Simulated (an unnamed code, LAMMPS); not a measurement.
**What do other settings change for amorphous polyisobutylene (as short chains C22H46) at 460 K (136 atoms)?**

Density of this cell: 0.803 g/cm³. The cell holds 136 atoms: 44 C and 92 H. Its edges and angles: a = 10.871 Å, b = 10.871 Å, c = 10.871 Å, α = 90.0°, β = 90.0°, γ = 90.0°. 2 polyisobutylene chains of 5 units with methyl end groups placed at random, at 0.803 g/cm³; overlaps pushed apart, then 20 ps at 800 K with MMFF94 bonds, angles, torsions, charges and radii (Halgren, J. Comput. Chem. 17, 490 (1996)) in harmonic and 12-6 forms. Snapshot after 30 ps at 460 K and fixed volume.

Geometry: as built.

Reference run: Kohn-Sham DFT, PBE+D4, PAW (set soft_2), plane waves (unnamed code), cutoff 420 eV, Γ point, fixed occupations.

* r.m.s. force component: 0.9406 eV/Å
* pressure: 3.437 GPa
* gap (highest filled to lowest empty level): 4.789 eV
* SCF cycles: 8
* time: 17 s on 4 threads of Arm Neoverse V1, shared host

Q: Estimate how much each variant changes the results, and its time and memory.
- JTH PAW set (780 eV)
- k-mesh 2×2×2
- support functions medium
- functional r2SCAN+D4 (500 eV)
- cutoff 600 eV
- functional BLYP+D4
- rPW86 exchange with PBE correlation+rVV10
- support functions low
- basis.xc_grid = 2 and scf.n_extra_bands = 2

Differences are against the plane-wave reference (Kohn-Sham DFT, PBE+D4, PAW (set soft_2), plane waves), whose r.m.s. force component is 0.941 eV/Å. Energies are set beside the reference only for runs with its functional, potentials and electron count. The program adds a Pulay correction for the finite basis to its stress, so pressure follows the cutoff otherwise than in a code without one. Times are for 4 threads of Arm Neoverse V1, shared host. The reference's time includes ELF and grids, which some other runs skip.

```csv
run,"Δ force, r.m.s. (meV/Å)",share of r.m.s. force (%),Δ energy (meV/atom),Δ pressure (GPa),Δ gap (eV),cycles,time,host memory (GiB)
reference,-,-,-,-,-,8,17 s,1.3
JTH PAW set (780 eV),8.33,0.885,-,-0.0306,0,11,44 s,5.0
k-mesh 2×2×2,2.95,0.314,-0.133,-0.0037,-0.0433,8,2 min,6.4
support functions medium,5.67,0.603,-3.29,-0.0436,-7.0e-4,11,59 s,1.6
functional r2SCAN+D4 (500 eV),125,13.3,-,-1.37,0.482,9,41 s,2.9
cutoff 600 eV,5.04,0.536,-2.72,-0.0323,3.0e-4,8,23 s,2.0
functional BLYP+D4,119,12.6,-,0.0413,0.0925,9,16 s,1.3
rPW86 exchange with PBE correlation+rVV10,50.5,5.37,-,0.377,-0.267,9,26 s,1.8
support functions low,5.83,0.62,-3.29,-0.0439,-4.0e-4,10,54 s,1.5
basis.xc_grid = 2 and scf.n_extra_bands = 2,0.032,0.0034,0,0,-1.0e-4,9,12 s,1.0
```

Among the changes of functional, dispersion, potentials or spin set against this reference, functional r2SCAN+D4 (500 eV) moves the forces most, by 125 meV/Å r.m.s. (13 %). Among numerical settings the force difference runs from 0.032 meV/Å (basis.xc_grid = 2 and scf.n_extra_bands = 2) to 5.8 meV/Å (support functions low). At 136 atoms the fastest of the runs at a preset level, support functions low, takes roughly 3.2 times the time of plane waves (whose run also made extra analyses, so the like-for-like ratio is larger), in 10 SCF cycles against 8. Differences between support functions and plane waves include what basis error the plane-wave run still has. 

[Logs are printed without paths, hosts, clocks, repeated set-up lines and the standing remarks that a program may print on its own settings, such as how far it seeks lower states.]

[Hosts, paths, dates, database ids (printed as entryN), source tags and the programs' standing remarks are cut or masked in the printed files.]

[The MMFF94 radii named for the starting cell were scaled by 0.96; in molecules described by MMFF94, hydrogen bound to N, O or S took a small fixed 12-6 site in their place.]
